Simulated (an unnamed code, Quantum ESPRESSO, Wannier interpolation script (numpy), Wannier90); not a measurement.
# Spin Hall response of LiPt, part 2 of 3

How well does LiPt turn a charge current into a spin current?

Quantum ESPRESSO and Wannier90; PBE, plane waves, spinors with spin–orbit coupling; Wannier interpolation.

So far. Step 2 (SCF on spinors): The run, held to time reversal, converged; its Fermi energy lies at 14.26 eV on this program's zero. Step 6 (Another try): The subspace is picked from the outer window, which must hold at least as many states as functions at every k-point. Its top has to go up.

### Step 7. Wannier90

Level of this step: PBE plane-wave DFT on spinors with spin-orbit coupling, PseudoDojo norm-conserving fully relativistic potentials; Wannier functions (Wannier90).

The subspace is chosen for smoothness across the zone with the frozen states kept; with no localisation steps the functions are the projections of the trial orbitals on that subspace.

Contents of w.win:

```
num_wann = 26
num_bands = 54
exclude_bands = 1-10
dis_win_max = 51.73
dis_froz_max = 17.26
dis_num_iter = 40
dis_conv_tol = 1e-7
dis_mix_ratio = 0.8
num_iter = 0
conv_tol = 1e-6
conv_window = 4
num_print_cycles = 50
guiding_centres = true
spinors = true
spn_formatted = true
write_u_matrices = true
begin projections
f=0.000000,0.000000,0.500000:s;p
f=0.666667,0.333333,0.000000:s;p;d
end projections
begin unit_cell_cart
ang
 2.72800000 0.00000000 0.00000000
 -1.36400000 2.36251730 0.00000000
 0.00000000 0.00000000 4.22600000
end unit_cell_cart
begin atoms_frac
Li 0.00000000 0.00000000 0.50000000
Pt 0.66666667 0.33333333 0.00000000
end atoms_frac
mp_grid = 6 6 3
begin kpoints
 0.0000000000 0.0000000000 0.0000000000
 0.0000000000 0.0000000000 0.3333333333
 0.0000000000 0.0000000000 0.6666666667
 ... (the rest of the uniform mesh)
end kpoints
```

Started as:

```console
OMP_NUM_THREADS=1 mpirun -n 2 wannier90.x w > wannier90.out
```

Log:

```text
[excerpt: banners, tables of k-points and intermediate centres left out]
                                    SYSTEM
                                    ------
                              Lattice Vectors (Ang)
                    a_1     2.728000   0.000000   0.000000
                    a_2    -1.364000   2.362517   0.000000
                    a_3     0.000000   0.000000   4.226000
                   Unit Cell Volume:      27.23635  (Ang^3)
                        Reciprocal-Space Vectors (Ang^-1)
                    b_1     2.303220   1.329765  -0.000000
                    b_2     0.000000   2.659530   0.000000
                    b_3     0.000000  -0.000000   1.486793
 *----------------------------------------------------------------------------*
 |   Site       Fractional Coordinate          Cartesian Coordinate (Ang)     |
 +----------------------------------------------------------------------------+
 | li   1   0.00000   0.00000   0.50000   |    0.00000   0.00000   2.11300    |
 | pt   1   0.66667   0.33333   0.00000   |    1.36400   0.78751   0.00000    |
 *----------------------------------------------------------------------------*
                                ------------
                                K-POINT GRID
[... cut ...]
  WF centre and spread    8  (  0.000000,  0.026498,  2.113000 )     1.22929812
  WF centre and spread    9  (  1.363997,  0.787508,  0.000000 )     1.88500927
  WF centre and spread   10  (  1.363997,  0.787508, -0.000000 )     1.88500927
  WF centre and spread   11  (  1.364007,  0.787502, -0.000000 )     2.00755708
  WF centre and spread   12  (  1.364007,  0.787502,  0.000000 )     2.00755708
  WF centre and spread   13  (  1.364007,  0.828921, -0.000000 )     2.23315043
  WF centre and spread   14  (  1.364007,  0.828921, -0.000000 )     2.23315043
  WF centre and spread   15  (  1.364005,  0.743284,  0.000000 )     2.23347018
  WF centre and spread   16  (  1.364005,  0.743284, -0.000000 )     2.23347018
  WF centre and spread   17  (  1.363999,  0.787506,  0.000000 )     0.81560649
  WF centre and spread   18  (  1.363999,  0.787506,  0.000000 )     0.81560649
  WF centre and spread   19  (  1.363993,  0.796294,  0.000000 )     0.86021743
  WF centre and spread   20  (  1.363993,  0.796294,  0.000000 )     0.86021743
  WF centre and spread   21  (  1.364000,  0.778611, -0.000000 )     0.86021818
  WF centre and spread   22  (  1.364000,  0.778611,  0.000000 )     0.86021818
  WF centre and spread   23  (  1.363997,  0.788042, -0.000000 )     0.81102324
  WF centre and spread   24  (  1.363997,  0.788042,  0.000000 )     0.81102324
  WF centre and spread   25  (  1.363994,  0.786973,  0.000000 )     0.81102379
  WF centre and spread   26  (  1.363994,  0.786973, -0.000000 )     0.81102379
  Sum of centres and spreads ( 24.551998, 14.170626, 16.904000 )    35.67047782
         Spreads (Ang^2)       Omega I      =    21.123135541
        ================       Omega D      =     0.027746697
                               Omega OD     =    14.519595555
    Final Spread (Ang^2)       Omega Total  =    35.670477793
 Writing checkpoint file w.chk... done
 *---------------------------------------------------------------------------*
 |                               PLOTTING                                    |
 *---------------------------------------------------------------------------*
 *===========================================================================*
 *===========================================================================*
 All done: wannier90 exiting
```

Wannier90's subspace iteration was stopped at its cap, which is common practice; the check of the interpolation is the first test of the model.

Read from the output:

* gauge-invariant spread: 21.12 Å²
* diagonal spread: 0.02775 Å²
* off-diagonal spread: 14.52 Å²
* total spread: 35.67 Å²

### Step 8. Check of the interpolation

Before any sum the model is held against the path.

Contents of w.win:

```
(the same file with)
geninterp = true
```

Started as:

```console
OMP_NUM_THREADS=1 postw90.x w > geninterp.out
```

Log:

```text
[excerpt: banners, tables of k-points and intermediate centres left out]
                                    SYSTEM
                                    ------
                              Lattice Vectors (Ang)
                    a_1     2.728000   0.000000   0.000000
                    a_2    -1.364000   2.362517   0.000000
                    a_3     0.000000   0.000000   4.226000
                   Unit Cell Volume:      27.23635  (Ang^3)
                        Reciprocal-Space Vectors (Ang^-1)
                    b_1     2.303220   1.329765  -0.000000
                    b_2     0.000000   2.659530   0.000000
                    b_3     0.000000  -0.000000   1.486793
 *----------------------------------------------------------------------------*
 |   Site       Fractional Coordinate          Cartesian Coordinate (Ang)     |
 +----------------------------------------------------------------------------+
 | li   1   0.00000   0.00000   0.50000   |    0.00000   0.00000   2.11300    |
 | pt   1   0.66667   0.33333   0.00000   |    1.36400   0.78751   0.00000    |
 *----------------------------------------------------------------------------*
 *-------------------------------- POSTW90 -----------------------------------*
 |  Number of Wannier Functions               :                26             |
 |  Number of electrons per state             :                 1             |
 |  Scissor shift applied to conduction bands :             0.000             |
 |  Number of valence bands                   :       not defined             |
 |  Fermi energy (eV)                         :             0.000             |
 |  Output verbosity (1=low, 5=high)          :                 1             |
 |  Timing Level (1=low, 5=high)              :                 1             |
[... cut ...]
 *----------------------------------------------------------------------------*
 *----------------------------------------------------------------------------*
 *------------------------Generic Band Interpolation--------------------------*
 |  Compute Properties at given k-points      :                 T             |
 |  Calculate band gradients                  :                 F             |
 |  Write data into a single file             :                 T             |
 *----------------------------------------------------------------------------*
 *---------------------------------- K-MESH ----------------------------------*
 +----------------------------------------------------------------------------+
 |                    Distance to Nearest-Neighbour Shells                    |
 |                    ------------------------------------                    |
 |          Shell             Distance (Ang^-1)          Multiplicity         |
 |          -----             -----------------          ------------         |
 +----------------------------------------------------------------------------+
 | The b-vectors are chosen automatically                                     |
 | The following shells are used:                       1,  2                 |
 +----------------------------------------------------------------------------+
 |                        Shell   # Nearest-Neighbours                        |
 |                        -----   --------------------                        |
 |                          1               6                                 |
 |                          2               2                                 |
 +----------------------------------------------------------------------------+
 | Completeness relation is fully satisfied [Eq. (B1), PRB 56, 12847 (1997)]  |
 +----------------------------------------------------------------------------+
 |                  b_k Vectors (Ang^-1) and Weights (Ang^2)                  |
 |                  ----------------------------------------                  |
 |            No.         b_k(x)      b_k(y)      b_k(z)        w_b           |
 |            ---        --------------------------------     --------        |
 +----------------------------------------------------------------------------+
 |                           b_k Directions (Ang^-1)                          |
 |                           -----------------------                          |
 |            No.           x           y           z                         |
 |            ---        --------------------------------                     |
 +----------------------------------------------------------------------------+
 Reading restart information from file w.chk :
 written on   at 19:31:57 ... done
 *---------------------------------------------------------------------------*
 |                      Generic Band Interpolation routines                  |
 *---------------------------------------------------------------------------*
 |                                All done.                                  |
 *---------------------------------------------------------------------------*
 *===========================================================================*
 *===========================================================================*
 All done: postw90 exiting
```

Wannier model against the run's bands. The electronic bands at the labelled points (eV, zero at the Fermi level; # counts the bands kept):

| point | #9 | #10 | #11 | #12 | #13 | #14 |
| --- | --- | --- | --- | --- | --- | --- |
| Γ | -1.27 | -1.27 | -0.60 | -0.60 | 0.12 | 0.12 |
| halfway | -1.81 | -1.80 | -1.16 | -1.16 | 4.05 | 4.06 |
| M | 0.04 | 0.04 | 0.49 | 0.49 | 3.83 | 3.83 |
| halfway | -2.00 | -1.92 | 2.21 | 2.53 | 3.86 | 4.22 |
| K | -2.95 | -2.90 | 3.40 | 3.42 | 4.10 | 4.18 |
| halfway | -1.64 | -1.63 | -0.79 | -0.77 | 5.03 | 5.05 |
| Γ | -1.27 | -1.27 | -0.60 | -0.60 | 0.12 | 0.12 |
| halfway | -1.47 | -1.47 | -0.98 | -0.98 | -0.63 | -0.63 |
| A | -2.76 | -2.76 | -1.24 | -1.24 | -0.66 | -0.66 |
| halfway | -1.79 | -1.79 | -1.22 | -1.22 | 0.14 | 0.14 |
| L | 0.41 | 0.41 | 0.55 | 0.55 | 1.36 | 1.36 |

The same for DFT:

| point | #9 | #10 | #11 | #12 | #13 | #14 |
| --- | --- | --- | --- | --- | --- | --- |
| Γ | -1.27 | -1.27 | -0.60 | -0.60 | 0.12 | 0.12 |
| M | 0.04 | 0.04 | 0.49 | 0.49 | 3.76 | 3.76 |
| K | -2.95 | -2.90 | 3.21 | 3.27 | 3.27 | 3.33 |
| Γ | -1.27 | -1.27 | -0.60 | -0.60 | 0.12 | 0.12 |
| A | -2.77 | -2.77 | -1.24 | -1.24 | -0.66 | -0.66 |
| L | 0.40 | 0.40 | 0.54 | 0.54 | 1.30 | 1.30 |

Numbers from this step:

```yaml
miss_along_the_path_near_the_fermi_energy_r_m_s: 0.0197 eV
miss_along_the_path_near_the_fermi_energy_largest: 0.0675 eV
```

### Step 9. Berry-phase sums

Now the model is summed over the zone. Several meshes show the convergence; the finer ones use the symmetry of the state to skip equivalent points.

A script takes Wannier90's subspace and gauge as they are, with no iterations of its own, and reads the exact spin matrices. Pairs of states closer than 0.02 eV are damped in the spin and orbital sums (the key broadening serves the optics alone). Meshes are rounded to multiples of the Wannier mesh, and the results are averaged over the point group, which imposes its zeros and equalities. The key l_leaves_out drops the listed p shells from the orbital operator. 

Contents of berry.in:

```
seed = w
model = wannier90
reduce_mesh = true
fermi_energy = 14.26337
temperature = 300
threads = 2
electrons = 11
meshes = 36 36 18  72 72 36  108 108 54
outer_window = 5.68 51.73
frozen_window = 5.68 17.26
l_leaves_out = 2 4  # p shells of the metals
broadening = 0.05
plane = -0.5 -0.5 -0.0  1 0 0  0 1 0
plane_points = 61
node_window = 0.2
node_mesh = 14
```

Started as:

```console
python berry.py berry.in
```

Log:

```text
Wannier interpolation of Berry-phase quantities

 bands 54, functions 26, k-points 108 (6 6 3), neighbours 8
 states in the outer window: 44 to 52; frozen: 10 to 14
 subspace: Omega_I = 21.1231 A^2 [...]; least singular value of the projections 1.18e-01; [...]; share on the trial orbitals 0.9860
 total spread 35.6705 A^2
   n      centre (A)                     spread (A^2)
   1    0.0000    0.0000    2.1130     1.6221
   2    0.0000    0.0000    2.1130     1.6221
   3    0.0000    0.0000    2.1130     1.2372
   4    0.0000    0.0000    2.1130     1.2372
   5    0.0000   -0.0258    2.1130     1.2293
   6    0.0000   -0.0258    2.1130     1.2293
[...]
sums are averaged over 24 operations of the point group (12 with time reversal)
 Fermi level of the model for 11 electrons at 300 K: 14.2660 eV (+3 meV from the typed one)
 model ready after 6 s

 anomalous Hall conductivity at the Fermi level (S/cm)
   mesh            T = 0: yz          zx          xy    |  T: yz          zx          xy       seconds   points summed
   36   36   18          0.0         0.0         0.0  |         0.0         0.0         0.0      13.8     23328
   72   72   36          0.0         0.0         0.0  |         0.0         0.0         0.0       8.6     14364
  108  108   54          0.0         0.0         0.0  |         0.0         0.0         0.0      23.7     39960
 mesh 36 36 18: spin Hall z:xy x:yz y:zx     273.5     649.4     -13.4; orbital    2417.7     -15.1    1353.5; Nernst   0.000   0.000   0.000
 mesh 72 72 36: spin Hall z:xy x:yz y:zx     339.7     782.3     -17.3; orbital    2445.7      -8.2    1367.5; Nernst   0.000   0.000   0.000
 mesh 108 108 54: spin Hall z:xy x:yz y:zx     346.1     820.7     -15.6; orbital    2448.3      -5.6    1367.8; Nernst   0.000   0.000   0.000
 largest part removed by the averaging on the shifted mesh 36 36 18 (noise of model and mesh): ahc 5, shc 167, ohc 30

 at the Fermi level, T = 300 K: states below 11.001, density of states 0.611 /eV a cell
[...]
plasma energies xx yy zz (eV):    7.158    7.158    2.928
[...]
spin Hall conductivity ((hbar/e) S/cm); rows current, columns field
   x         0.0        0.0        0.0
             0.0        0.0      820.7
             0.0       15.6        0.0
   y         0.0        0.0     -820.7
             0.0        0.0        0.0
           -15.6        0.0        0.0
   z         0.0      346.1        0.0
          -346.1        0.0        0.0
             0.0        0.0        0.0
 orbital (atom-centred) Hall conductivity ((hbar/e) S/cm); rows current, columns field
   x         0.0        0.0        0.0
             0.0        0.0       -5.6
             0.0    -1367.8        0.0
   y         0.0        0.0        5.6
             0.0        0.0        0.0
          1367.8        0.0        0.0
   z         0.0     2448.3        0.0
         -2448.3        0.0        0.0
             0.0        0.0        0.0
[...]
curvature map on 61 x 61 points: largest |Omega| x y z (A^2)        0.0        0.0       41.5

 touching points of neighbouring bands within 0.2 eV: 3 found (1 s; the search isn't exhaustive)
    k (fractional)              lower band  E-EF (eV)  Chern number
  -0.0004  -0.0001  -0.0004       13       0.116 line or unresolved
   0.1946  -0.1946  -0.5000       13      -0.137 line or unresolved
  -0.1946   0.1946  -0.5000       13      -0.137 line or unresolved

 done after 56 s
```

Run time: 56 s. Hardware: 2 threads; peak memory 0.32 GiB; 1.8 min of CPU time.

The model follows the run's bands within 1.5 eV of the Fermi energy to 20 meV r.m.s. and 68 meV at worst, inside the 50 and 400 meV that were set as limits.

On the meshes from coarse to fine the spin Hall component z:xy at 300 K reads 274, 340 and 346 (hbar/e) S/cm. The last step changes it by about 2 %.

T = 300 K, mesh [108, 108, 54]. The spin Hall conductivity by shift of the Fermi energy, zero at the neutral filling; values in (hbar/e) S/cm:

| shift of the Fermi energy (eV) | z:xy | x:yz | y:zx |
| --- | --- | --- | --- |
| -1.50 | 166 | 146 | 291 |
| -1.40 | 294 | 263 | 250 |
| -1.30 | 444 | 1003 | 238 |
| -1.20 | 349 | 1301 | 197 |
| -1.10 | 696 | 1001 | 93.3 |
| -1.00 | 898 | 951 | 64.7 |
| -0.90 | 947 | 992 | 53.8 |
| -0.80 | 900 | 990 | 45.3 |
| -0.65 | 860 | 1060 | 42.3 |
| -0.55 | 704 | 923 | 41.9 |
| -0.45 | 610 | 850 | 37.4 |
| -0.35 | 612 | 940 | 28 |
| -0.25 | 549 | 934 | 18.1 |
| -0.15 | 456 | 847 | 6.1 |
| -0.05 | 447 | 915 | -9.8 |
| 0.00 | 346 | 821 | -15.6 |
| 0.05 | 341 | 890 | -19.3 |
| 0.15 | 224 | 817 | -8.7 |
| 0.25 | 184 | 909 | -5.5 |
| 0.35 | 7 | 926 | -4.2 |
| 0.45 | -8.5 | 984 | -23.1 |
| 0.55 | 501 | 1110 | -55.4 |
| 0.65 | 475 | 1035 | -36.2 |
| 0.80 | 420 | 934 | -30.1 |
| 0.90 | 421 | 868 | -30.8 |
| 1.00 | 435 | 832 | -24.9 |
| 1.10 | 376 | 762 | -9.6 |
| 1.20 | 384 | 763 | 0.8 |
| 1.30 | 411 | 872 | 22.7 |
| 1.40 | 365 | 961 | 56 |
| 1.50 | 342 | 995 | 69 |

Sign(Ω) log10(1 + |Ω|/Å²), Ω along z of the filled states over k along [1.0, 0.0, 0.0] and k along [0.0, 1.0, 0.0].

Values, 12 rows by 16 columns, each cell a mean:
```
 0.15 -0.40 -0.11  0.06  0.10  0.02 -0.23 -0.60  0.82  0.39  0.03 -0.13 -0.15 -0.06  0.24  0.73
 0.25  0.14 -0.04  0.08  0.12  0.12  0.06 -0.02  0.20  0.24  0.03 -0.13 -0.18 -0.17 -0.08  0.11
-0.06  0.00 -0.10  0.02  0.08  0.10  0.09  0.04 -0.06 -0.04 -0.04 -0.13 -0.18 -0.18 -0.18 -0.13
-0.10 -0.08 -0.15 -0.07 -0.01  0.04  0.06  0.03 -0.03 -0.10 -0.13 -0.09 -0.11 -0.12 -0.10 -0.11
 0.10 -0.01 -0.15 -0.09 -0.06 -0.03  0.03  0.04 -0.03 -0.06 -0.09 -0.13 -0.04  0.08  0.20  0.19
 0.62  0.16 -0.09 -0.05 -0.04 -0.04 -0.04  0.01 -0.04 -0.04 -0.04 -0.05 -0.07  0.07  0.41  0.81
-0.81 -0.41 -0.07  0.07  0.05  0.04  0.04  0.04 -0.01  0.04  0.04  0.04  0.05  0.09 -0.16 -0.62
-0.19 -0.20 -0.08  0.04  0.13  0.09  0.06  0.03 -0.04 -0.03  0.03  0.06  0.09  0.15  0.01 -0.10
 0.11  0.10  0.12  0.11  0.09  0.13  0.10  0.03 -0.03 -0.06 -0.04  0.01  0.07  0.15  0.08  0.10
 0.13  0.18  0.18  0.18  0.13  0.04  0.04  0.06 -0.04 -0.09 -0.10 -0.08 -0.02  0.10  0.00  0.06
-0.11  0.08  0.17  0.18  0.13 -0.03 -0.24 -0.20  0.02 -0.06 -0.12 -0.12 -0.08  0.04 -0.14 -0.25
-0.73 -0.24  0.06  0.15  0.13 -0.03 -0.39 -0.82  0.60  0.23 -0.02 -0.10 -0.06  0.11  0.40 -0.15
```
Columns: k along [1.0, 0.0, 0.0] from -0.5 to 0.5; rows upwards: k along [0.0, 1.0, 0.0] from -0.5 to 0.5.

Touching points found near the Fermi energy:

| k1 | k2 | k3 | lower band of the model | E - EF (eV) | Chern number (0: line or unresolved) |
| --- | --- | --- | --- | --- | --- |
| -4.00e-4 | -1.00e-4 | -4.00e-4 | 13 | 0.116 | 0 |
| 0.1946 | -0.1946 | -0.5 | 13 | -0.137 | 0 |
| -0.1946 | 0.1946 | -0.5 | 13 | -0.137 | 0 |

(Continued in part 3 of 3.)

[Logs and program files are shortened in this print: banners, set-up blocks, solver, clock and traceback lines can be left out without a mark of their own.]

[Logs are printed without paths, hosts, clocks, repeated set-up lines and the standing remarks that a program may print on its own settings, such as how far it seeks lower states.]

[Hosts, paths, dates, database ids (printed as entryN), source tags and the programs' standing remarks are cut or masked in the printed files.]

[Where a cell is said to come from a database of computed structures, the database is the Materials Project.]

[Lattice constants of own cells that a recipe calls measured were typed without a cited source.]

[This study's Quantum ESPRESSO runs used version 7.5.]
